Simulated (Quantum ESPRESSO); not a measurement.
# Mo L₃ ELNES/XANES of SrMoO3 (Pm-3m) from DFT, part 2 of 3

Aim: the near-edge shape at the Mo L₃ edge of SrMoO3 (Pm-3m), and what the core hole does to it.

Quantum ESPRESSO 7.5; X-ray absorption near-edge structure, plane-wave PAW PBEsol, one-electron final states by a Lanczos continued fraction.

So far. Step 2 (The field without a hole): The mesh shows no gap, so the system is treated as a metal and the core electron is put at the Fermi level (neutral cell). Step 3 (Spectrum without a core hole, Mo atom 1): Main maxima below 30 eV (height): 0.7 eV (3.30) and 17.6 eV (0.50). At an L edge the dipole rule selects empty d (and weakly s) states on the absorber, and the strong line at the onset measures the empty part of its d band.

**5. The atom with a core hole**

Level of this step: all-electron atom with a core hole and its PAW potential, PBEsol, scalar-relativistic (Quantum ESPRESSO).

The frozen core must hold the hole, so the absorber gets a data set of its own.

File Mo.pbesol-spn-kjpaw-2pch.ld1.in:

```
&input
   title='Mo', zed=42., rel=1, iswitch=3, dft='PBESOL',
   config='1s2 2s2 2p5 3s2 3p6 3d10 4s2 4p6 5s2 5p0 4d5'
/
&inputp
   file_pseudopw='Mo.pbesol-spn-kjpaw-2pch.UPF', author='',
   lpaw=.true.,
   pseudotype=3,
   lloc=-1,
   rcloc=1.4,
   which_augfun='PSQ',
   rmatch_augfun_nc=.true.,
   nlcc=.true.,
   new_core_ps=.true.,
   rcore=1.2,
   tm=.true.,
   zval=15,
   lgipaw_reconstruction=.true., use_paw_as_gipaw=.true.
/
6
4S  1  0  2.00  0.00  1.10  1.15  0.0
5S  2  0  2.00  0.00  1.10  1.15  0.0
4P  2  1  6.00  0.00  1.00  1.60  0.0
5P  3  1  0.00  -2.50  1.00  1.60  0.0
4D  3  2  5.00  0.00  1.30  1.60  0.0
4D  3  2  0.00  1.00  1.30  1.60  0.0
```

Started as:

```bash
$ ld1.x < Mo.pbesol-spn-kjpaw-2pch.ld1.in > Mo.pbesol-spn-kjpaw-2pch.ld1.out
```

The log of the run:

```text
     [... banner and references ...]
PAW data will be used for GIPAW calculation
     --------------------------- All-electron run ----------------------------

     Mo
     scalar relativistic calculation

     atomic number is 42.00
     dft =PBESOL   lsd =0 sic =0 latt =0  beta=0.20 tr2=1.0E-14
     Exchange-correlation= PBESOL
                           (   1   4  10   8   0   0   0)
     mesh =1229 r(mesh) = 100.71859 a.u. xmin = -7.00 dx = 0.01250
     1 Ry =  13.60569312 eV, c = 137.03599908

     n l     nl                  e(Ry)          e(Ha)          e(eV)
     1 0     1S 1( 2.00)     -1467.4467      -733.7234    -19965.6301
     2 0     2S 1( 2.00)      -212.2516      -106.1258     -2887.8300
     2 1     2P 1( 5.00)      -191.3109       -95.6554     -2602.9168
[...]
3 2     3D 1(10.00)       -18.5525        -9.2762      -252.4196
[...]
final scf error:  2.7E-15 reached in  35 iterations

     Etot =   -7905.768517 Ry,   -3952.884258 Ha, -107563.460339 eV

     Ekin =    8153.366478 Ry,    4076.683239 Ha,  110932.202218 eV
     Encl =  -19014.064294 Ry,   -9507.032147 Ha, -258699.523805 eV
     Eh   =    3189.383293 Ry,    1594.691646 Ha,   43393.770330 eV
     Exc  =    -234.453993 Ry,    -117.226997 Ha,   -3189.909083 eV

     normalization and overlap integrals

     s(1S/1S) =  1.000000  <r> =   0.0352  <r2> =    0.0017  r(max) =   0.0229
     s(1S/2S) = -0.009093
     s(1S/3S) = -0.003709
     s(1S/4S) = -0.001542
[...]
s(2S/2S) =  1.000000  <r> =   0.1527  <r2> =    0.0275  r(max) =   0.1287
[...]
s(2P/2P) =  1.000000  <r> =   0.1327  <r2> =    0.0215  r(max) =   0.1028
     s(2P/3P) = -0.001849
     s(2P/4P) = -0.000679
     s(2P/5P) = -0.000145
[...]
Encl =  -19014.064294 Ry,   -9507.032147 Ha, -258699.523805 eV
     Eh   =    3189.383293 Ry,    1594.691646 Ha,   43393.770330 eV
     Exc  =    -234.453993 Ry,    -117.226997 Ha,   -3189.909083 eV

     normalization and overlap integrals

[...]
s(3S/5S) = -0.000170
[...]
s(3P/5P) = -0.000102
     s(3D/3D) =  1.000000  <r> =   0.3989  <r2> =    0.1908  r(max) =   0.3127
     s(3D/4D) = -0.000273
     s(4S/4S) =  1.000000  <r> =   1.0709  <r2> =    1.3000  r(max) =   0.9630
     s(4S/5S) = -0.000097
     s(4P/4P) =  1.000000  <r> =   1.1819  <r2> =    1.6019  r(max) =   1.0251
     s(4P/5P) = -0.000057
     s(5S/5S) =  1.000000  <r> =   3.3334  <r2> =   12.7554  r(max) =   2.7866
     s(5P/5P) =  1.000000  <r> =   4.7462  <r2> =   26.6348  r(max) =   3.6687
     s(4D/4D) =  1.000000  <r> =   1.7067  <r2> =    3.5845  r(max) =   1.2679

     ------------------------ End of All-electron run ------------------------

     ---------------------- Testing the pseudopotential ----------------------

     Mo
     scalar relativistic calculation

     atomic number is 42.00   valence charge is 15.00
     dft = SLA  PW   PSX  PSC   lsd =0 sic =0 latt =0  beta=0.20 tr2=1.0E-14
     mesh =1229 r(mesh) = 100.71859 xmin = -7.00 dx = 0.01250

     n l     nl             e AE (Ry)        e PS (Ry)    De AE-PS (Ry)
[...]
2 1     4P   1( 6.00)       -3.27686       -3.27682       -0.00004
     3 2     4D   1( 5.00)       -0.51309       -0.51306       -0.00002

     eps = 6.4E-15  iter = 20

     Etot =   -7905.768517 Ry,   -3952.884258 Ha, -107563.460339 eV
     Etotps =  -372.766500 Ry,    -186.383250 Ha,   -5071.746599 eV

     Ekin =     222.659670 Ry,     111.329835 Ha,    3029.439135 eV
     Encl =    -493.365870 Ry,    -246.682935 Ha,   -6712.584620 eV
     Ehrt =     132.393966 Ry,      66.196983 Ha,    1801.311675 eV
     Ecxc =    -234.454266 Ry,    -117.227133 Ha,   -3189.912789 eV
     (Ecc =      -1.767554 Ry,      -0.883777 Ha,     -24.048802 eV)

     ---------------------- End of pseudopotential test ----------------------
```

Elapsed: 1.1 s, on 1 MPI rank of Intel Xeon Platinum 8488C (Sapphire Rapids), shared host; peak memory 0.13 GiB.

**6. Supercell with XCH, Mo atom 1**

The holes are 5.8 Å apart. The excited electron is kept in the cell, where it fills the lowest empty states and screens the hole.

File scf.in:

```
&control
   calculation='scf', prefix='x', pseudo_dir='../pp', outdir='tmp', tprnfor=.true.
/
&system
   ibrav=0, nat=10, ntyp=4, nbnd=53
   ecutwfc=51, ecutrho=360
   occupations='smearing', smearing='mv', degauss=0.015
/
&electrons
   conv_thr=1.0e-07, electron_maxstep=120
   mixing_beta=0.5
/
ATOMIC_SPECIES
Mo0 1.0 Mo.pbesol-spn-kjpaw-2pch.UPF
Mo 1.0 Mo.pbesol-spn-kjpaw.UPF
Sr 1.0 Sr.pbesol-spn-kjpaw.UPF
O 1.0 O.pbesol-n-kjpaw.UPF
CELL_PARAMETERS angstrom
  4.08057900 0.00000000 4.08057900
  0.00000000 4.08057900 4.08057900
  0.00000000 -4.08057900 4.08057900
ATOMIC_POSITIONS crystal
Mo0  0.00000000 0.00000000 0.00000000
Mo   0.00000000 0.50000000 0.50000000
Sr   0.50000000 0.25000000 0.75000000
Sr   0.50000000 0.75000000 0.25000000
O    0.00000000 0.25000000 0.25000000
O    0.00000000 0.75000000 0.75000000
O    0.00000000 0.25000000 0.75000000
O    0.00000000 0.75000000 0.25000000
O    0.50000000 0.75000000 0.75000000
O    0.50000000 0.25000000 0.25000000
K_POINTS automatic
6 6 6 0 0 0
```

Started as:

```bash
$ OMP_NUM_THREADS=1 mpirun --oversubscribe --bind-to none -np 4 pw.x -nk 4 -in scf.in > scf.out
```

The log of the run:

```text
     [... banner and references ...]
[banner, memory and clock lines left out]
using ibrav=0 with symmetry is DISCOURAGED, use correct ibrav instead

     G-vector sticks info

     bravais-lattice index     =            0
     lattice parameter (alat)  =      10.9053  a.u.
     unit-cell volume          =     917.0478 (a.u.)^3
     number of atoms/cell      =           10
     number of atomic types    =            4
     number of electrons       =        85.00
     number of Kohn-Sham states=           53
     kinetic-energy cutoff     =      51.0000  Ry
     charge density cutoff     =     360.0000  Ry
     scf convergence threshold =      1.0E-07
     mixing beta               =       0.5000
     number of iterations used =            8  plain     mixing
     Exchange-correlation= SLA  PW   PSX  PSC
                           (   1   4  10   8   0   0   0)

     celldm(1)=  10.905251  celldm(2)=   0.000000  celldm(3)=   0.000000
     celldm(4)=   0.000000  celldm(5)=   0.000000  celldm(6)=   0.000000

     crystal axes: (cart. coord. in units of alat)
               a(1) = (   0.707107   0.000000   0.707107 )
               a(2) = (   0.000000   0.707107   0.707107 )
               a(3) = (   0.000000  -0.707107   0.707107 )

     reciprocal axes: (cart. coord. in units 2 pi/alat)
               b(1) = (  1.414214  0.000000 -0.000000 )
               b(2) = ( -0.707107  0.707107  0.707107 )
               b(3) = ( -0.707107 -0.707107  0.707107 )

     PseudoPot. #1 for Mo:     Pseudo is Projector augmented-wave + core cor, Zval = 15.0

     PseudoPot. #2 for Mo:     Pseudo is Projector augmented-wave + core cor, Zval = 14.0

[...]
ethr =  1.34E-08,  avg # of iterations =  2.3

     End of self-consistent calculation

          k = 0.0000 0.0000 0.0000 (  5673 PWs)   bands (ev):

   -53.7333 -51.0111 -27.0796 -27.0796 -27.0796 -25.1233 -25.1233 -25.1233
   -23.5147 -23.4822  -7.6475  -6.9766  -6.9766  -6.4889  -6.4889  -6.4889
    -5.6606  -5.6606  -5.6606  -5.4899  -5.4899  -5.4899   4.4211   4.4211
     4.7206   5.4690   5.4690   5.4690   6.7572   6.7572   6.7572   8.2952
     8.2952   8.2952   8.7716   8.7716   8.7716   9.3103   9.3103   9.3103
    10.0568  10.0568  10.0568  12.8913  12.8913  13.2460  13.2460  13.2460
    14.3413  14.6695  14.6695  15.8231  15.8231

     [... bands of 15 further k-points ...]

     the Fermi energy is    11.9996 ev

!    total energy              =   -1493.70647877 Ry
     total all-electron energy =    -29611.895238 Ry
     estimated scf accuracy    <       0.00000007 Ry
     smearing contrib. (-TS)   =      -0.00191834 Ry
     internal energy E=F+TS    =   -1493.70456043 Ry

     The total energy is F=E-TS. E is the sum of the following terms:
     one-electron contribution =    -176.68429248 Ry
     hartree contribution      =     139.34854091 Ry
     xc contribution           =    -120.20986725 Ry
     ewald contribution        =    -468.23127507 Ry
     one-center paw contrib.   =    -867.92766655 Ry

     convergence has been achieved in  13 iterations

     Forces acting on atoms (cartesian axes, Ry/au):

     atom    1 type  1   force =     0.00000000    0.00000000   -0.00000000
     atom    2 type  2   force =     0.00000000    0.00000000    0.00000000
     atom    3 type  3   force =    -0.00000000   -0.00000000    0.00000000
[...]
atom    9 type  4   force =     0.03249256   -0.00000000   -0.00000000
     atom   10 type  4   force =    -0.03249256   -0.00000000   -0.00000000

     Total force =     0.079590     Total SCF correction =     0.000093

     XML data file, charge density, pseudopotentials, collected wavefunctions
```

Elapsed: 53 s, on 4 MPI ranks; peak memory 0.24 GiB.

Energy with the hole: -402890.359 eV, cores included.

**7. Spectrum with XCH, Mo atom 1**

The Lanczos recursion gives the spectrum without computing empty bands; each polarisation needs a run of its own on the full k mesh. xe0 is set between filled and empty states, and states below it are cut, here at the Fermi level, which holds the excited electron. The file of filecore holds the core orbital, taken from the hole-free data set.

File xspectra.in:

```
&input_xspectra
   calculation='xanes_dipole', edge='L3'
   prefix='x', outdir='tmp', xiabs=1, xe0=11.9996
   xonly_plot=.false., x_save_file='xanes.sav'
   xniter=3000, xcheck_conv=20, xerror=0.005
   xcoordcrys=.false., xepsilon(1)=1, xepsilon(2)=0, xepsilon(3)=0
/
&plot
   xnepoint=413, xemin=-10, xemax=45, terminator=.true., cut_occ_states=.true.
   xgamma=0.4
/
&pseudos
   filecore='../Mo.wfc'
/
&cut_occ
   cut_desmooth=0.1, cut_stepl=0.05, cut_stepu=0.05, cut_ierror=1e-5
/
6 6 6 0 0 0
```

Started as:

```bash
$ OMP_NUM_THREADS=1 mpirun --oversubscribe --bind-to none -np 4 xspectra.x -nk 4 -in xspectra.in > xspectra.out
```

The log of the run:

```text
     [... banner and references ...]
Reading input_file

     calculation: xanes_dipole

     xepsilon  [cartesian coordinates]:   1.000000   0.000000   0.000000

     xonly_plot: FALSE
        => complete calculation: Lanczos + spectrum plot

     filecore (core-wavefunction file): ../Mo.wfc

     main plot parameters:
        cut_occ_states: TRUE
        gamma_mode:  constant
        -> using xgamma [eV]:  0.40
        xemin [eV]: -10.00
        xemax [eV]:  45.00
        xnepoint:  413
        xe0 [eV]:  11.999600 (energy zero read in input file)

     WARNING: variable ef_r is obsolete

                      Reading SCF save directory: x.save

     tmp/x.save/

     Exchange-correlation= PBESOL
                           (   1   4  10   8   0   0   0)

     G-vector sticks info

                           Getting the Fermi energy

     From SCF save directory:
        ehomo [eV]:   12.2778 (highest occupied level)
        elumo [eV]:   12.4667 (lowest occupied level)
        ef    [eV]:   12.2778

     -> ef (in eV) will be written in x_save_file

                           Energy zero of the spectrum

     -> ef will NOT be used as energy zero of the spectrum
       (because xe0 read in input file)

     G-vector sticks info

     bravais-lattice index     =            0
     lattice parameter (alat)  =      10.9053  a.u.
     unit-cell volume          =     917.0478 (a.u.)^3
     number of atoms/cell      =           10
     number of atomic types    =            4
     number of electrons       =        85.00
     number of Kohn-Sham states=           53
     kinetic-energy cutoff     =      51.0000  Ry
     charge density cutoff     =     360.0000  Ry
     Exchange-correlation= PBESOL
                           (   1   4  10   8   0   0   0)

     celldm(1)=  10.905251  celldm(2)=   0.000000  celldm(3)=   0.000000
     celldm(4)=   0.000000  celldm(5)=   0.000000  celldm(6)=   0.000000

     crystal axes: (cart. coord. in units of alat)
               a(1) = (   0.707107   0.000000   0.707107 )
               a(2) = (   0.000000   0.707107   0.707107 )
               a(3) = (   0.000000  -0.707107   0.707107 )

     reciprocal axes: (cart. coord. in units 2 pi/alat)
               b(1) = (  1.414214  0.000000 -0.000000 )
               b(2) = ( -0.707107  0.707107  0.707107 )
               b(3) = ( -0.707107 -0.707107  0.707107 )

     PseudoPot. #1 for Mo:     Pseudo is Projector augmented-wave + core cor, Zval = 15.0

     PseudoPot. #2 for Mo:     Pseudo is Projector augmented-wave + core cor, Zval = 14.0

     PseudoPot. #3 for Sr:     Pseudo is Projector augmented-wave + core cor, Zval = 10.0

     ../pp/O.pbesol-n-kjpaw.UPF
     Pseudo is Projector augmented-wave + core cor, Zval =  6.0
     Shape of augmentation charge: PSQ
     Using radial grid of 1095 points,  4 beta functions with:
                l(1) =   0
                l(2) =   0
                l(3) =   1
                l(4) =   1
     Q(r) pseudized with 0 coefficients

     atomic species   valence    mass     pseudopotential
     Mo0              15.00     1.00000     Mo( 1.00)
     Mo               14.00     1.00000     Mo( 1.00)
     Sr               10.00     1.00000     Sr( 1.00)
     O                 6.00     1.00000     O ( 1.00)

     48 Sym. Ops., with inversion, found

   Cartesian axes

     site n.     atom                  positions (alat units)
         1        Mo0    tau(   1) = (   0.0000000   0.0000000   0.0000000  )
         2        Mo     tau(   2) = (   0.0000000   0.0000000   0.7071068  )
         3        Sr     tau(   3) = (   0.3535534  -0.3535534   1.0606602  )
         4        Sr     tau(   4) = (   0.3535534   0.3535534   1.0606602  )
         5        O      tau(   5) = (   0.0000000   0.0000000   0.3535534  )
         6        O      tau(   6) = (   0.0000000   0.0000000   1.0606602  )
         7        O      tau(   7) = (   0.0000000  -0.3535534   0.7071068  )
         8        O      tau(   8) = (   0.0000000   0.3535534   0.7071068  )
         9        O      tau(   9) = (   0.3535534   0.0000000   1.4142136  )
        10        O      tau(  10) = (   0.3535534   0.0000000   0.7071068  )

     number of k points=   216  Marzari-Vanderbilt smearing, width (Ry)=  0.0150

     Number of k-points >= 100: set verbosity='high' to print them.

     Dense  grid:   105683 G-vectors     FFT dimensions: (  72,  72,  72)

     Smooth grid:    45143 G-vectors     FFT dimensions: (  50,  50,  50)

     The potential is recalculated from file :
     tmp/x.save/charge-density

     Starting wfcs are   60 atomic wfcs
     Checking if some PAW data can be deallocated...

               Reading core wavefunction file for the absorbing atom

     ../Mo.wfc successfully read

                              Attributing the PAW radii
                     for the absorbing atom [units: Bohr radius]

        PAW proj 1: r_paw(l= 0)= 1.72  (1.5*r_cut)
        PAW proj 2: r_paw(l= 0)= 1.72  (1.5*r_cut)
        PAW proj 3: r_paw(l= 1)= 2.40  (1.5*r_cut)
        PAW proj 4: r_paw(l= 1)= 2.40  (1.5*r_cut)
        PAW proj 5: r_paw(l= 2)= 2.40  (1.5*r_cut)
        PAW proj 6: r_paw(l= 2)= 2.40  (1.5*r_cut)

        NB: The calculation will not necessary use all these r_paw values.
            - For a edge in the electric-dipole approximation,
              only the r_paw(l=1) values are used.
            - For a K edge in the electric-quadrupole approximation,
              only the r_paw(l=2) values are used.

            - For a L2 or L3 edge in the electric-quadrupole approximation,

              all projectors (s, p and d) are used.

                          Starting XANES calculation
                     in the electric dipole approximation
     Method of calculation based on the Lanczos recursion algorithm
        - STEP 1: Construction of a kpoint-dependent Lanczos basis,
          in which the Hamiltonian is tridiagonal (each 'iter'
          corresponds to the calculation of one more Lanczos vector)
        - STEP 2: Calculation of the cross-section as a continued fraction
          averaged over the k-points.

     ... Begin STEP 1 ...

        Radial transition matrix element(s) used in the calculation of the
        initial vector of the Lanczos basis (|tilde{phi}_abs> normalized)
l =  2    Radial matrix element proj. ( 1)=    0.02890471
l =  2    Radial matrix element proj. ( 2)=    0.03923293
l =  0    Radial matrix element proj. ( 1)=    0.00975038
l =  0    Radial matrix element proj. ( 2)=    0.01117312
NB: the    54 k-point are not all listed below because npool=  4

               Lanczos Number                 1  of            4

        |-------------------------------------------------------------
        ! k-point #     1:  ( 0.0000,  0.0000,  0.0000),  0.0093,   1
        |-------------------------------------------------------------
        |   Norm of the initial Lanczos vector: 0.20091883E-01
        |   Estimated error at iter     20:   1.00618072
        |   Estimated error at iter     40:   0.39009550
        |   Estimated error at iter     60:   0.45845896
        |   Estimated error at iter     80:   0.31039436
        |   Estimated error at iter    100:   0.17783814
[...]
!   => CONVERGED at iter    200 with error=  0.00454205
        |-------------------------------------------------------------
        ! k-point #     2:  (-0.1179, -0.1179,  0.1179),  0.0093,   1
        |-------------------------------------------------------------
        |   Norm of the initial Lanczos vector: 0.20091880E-01
[...]
|   Estimated error at iter    340:   0.01482057
        |   Estimated error at iter    360:   0.01370370
        |   Estimated error at iter    380:   0.00993994
        !   => CONVERGED at iter    400 with error=  0.00252606
        |-------------------------------------------------------------
     [... 213 further k-points ...]
        ! k-point #    54:  (-0.5893, -0.3536,  0.8250),  0.0093,   1
        |-------------------------------------------------------------
        |   Norm of the initial Lanczos vector: 0.20091862E-01

     Results of STEP 1 successfully written in x_save_file
     x_save_file name:
     ->  xanes.sav
     x_save_file version:  2

     ... End STEP 1 ...

     ... Begin STEP 2 ...

     The spectrum is calculated using the following parameters:
        xe0 [eV]:   11.9996
        the occupied states are elimintate from the spectrum
        xemin [eV]: -10.00
        xemax [eV]:  45.00
        xnepoint:  413
        constant broadening parameter [eV]:    0.400
        Core level energy [eV]:  -2520.
         (from electron binding energy of neutral atoms in X-ray data booklet)

     Cross-section successfully written in xanes.dat

     ... End STEP 2 ...

                                END JOB XSpectra
```

Run time: 7 min. Hardware: 4 MPI ranks; peak memory 0.19 GiB; 28 min of CPU time.

The Mo L₃ spectrum, Mo atom 1, excited-electron core hole (neutral cell) (energy from the energy zero of the input (xe0, at the border of filled and empty states); intensity scaled to a mean of 1 over the first 20 eV; folded afterwards to Lorentzian half width 0.89 eV up to 4 eV, rising linearly to 1.75 eV at 25 eV; the points at xe0, where the cut of filled states can leave a spike, are interpolated):

| E (eV) | intensity |
| --- | --- |
| -2.0 | 0.44 |
| -1.4 | 0.66 |
| -0.8 | 1.08 |
| -0.2 | 1.91 |
| 0.4 | 2.86 |
| 1.0 | 3.21 |
| 1.6 | 3.09 |
| 2.2 | 2.91 |
| 2.8 | 2.52 |
| 3.4 | 2.02 |
| 4.0 | 1.69 |
| 4.6 | 1.58 |
| 5.2 | 1.48 |
| 5.8 | 1.23 |
| 6.4 | 0.84 |
| 7.0 | 0.56 |
| 7.6 | 0.41 |
| 8.2 | 0.34 |
| 8.8 | 0.30 |
| 9.4 | 0.29 |
| 10.0 | 0.29 |
| 10.6 | 0.31 |
| 11.2 | 0.33 |
| 11.8 | 0.36 |
| 12.4 | 0.39 |
| 13.0 | 0.40 |
| 13.6 | 0.40 |
| 14.2 | 0.41 |
| 14.8 | 0.43 |
| 15.4 | 0.46 |
| 16.0 | 0.49 |
| 16.6 | 0.52 |
| 17.2 | 0.54 |
| 17.8 | 0.55 |
| 18.4 | 0.54 |
| 19.0 | 0.53 |
| 19.6 | 0.49 |
| 20.2 | 0.45 |
| 20.8 | 0.42 |
| 21.4 | 0.39 |
| 22.0 | 0.36 |
| 22.6 | 0.35 |
| 23.2 | 0.34 |
| 23.8 | 0.34 |
| 24.4 | 0.36 |
| 25.0 | 0.38 |
| 25.6 | 0.41 |
| 26.2 | 0.44 |
| 26.8 | 0.47 |
| 27.4 | 0.50 |
| 28.0 | 0.53 |
| 28.6 | 0.54 |
| 29.2 | 0.55 |
| 29.8 | 0.56 |
| 30.4 | 0.58 |
| 31.0 | 0.60 |
| 31.6 | 0.62 |

Main maxima below 30 eV (height): 1.1 eV (3.21) and 17.9 eV (0.55). 

[end of part 2 of 3]

[Banner, clock and machine lines of the logs are left out without a mark of their own.]

[Logs are printed without paths, hosts, clocks, repeated set-up lines and the standing remarks that a program may print on its own settings, such as how far it seeks lower states.]

[Hosts, paths, dates, database ids (printed as entryN), source tags and the programs' standing remarks are cut or masked in the printed files.]

[Lists of maxima count a maximum above −3 eV only where it reaches 4 % of the highest in the window and stands out from its surroundings by 2 % of it (1.5 % where it reaches 55 %); shoulders and weaker maxima are passed over, and of the rest the first, up to two pre-edge ones and the few strongest are named.]
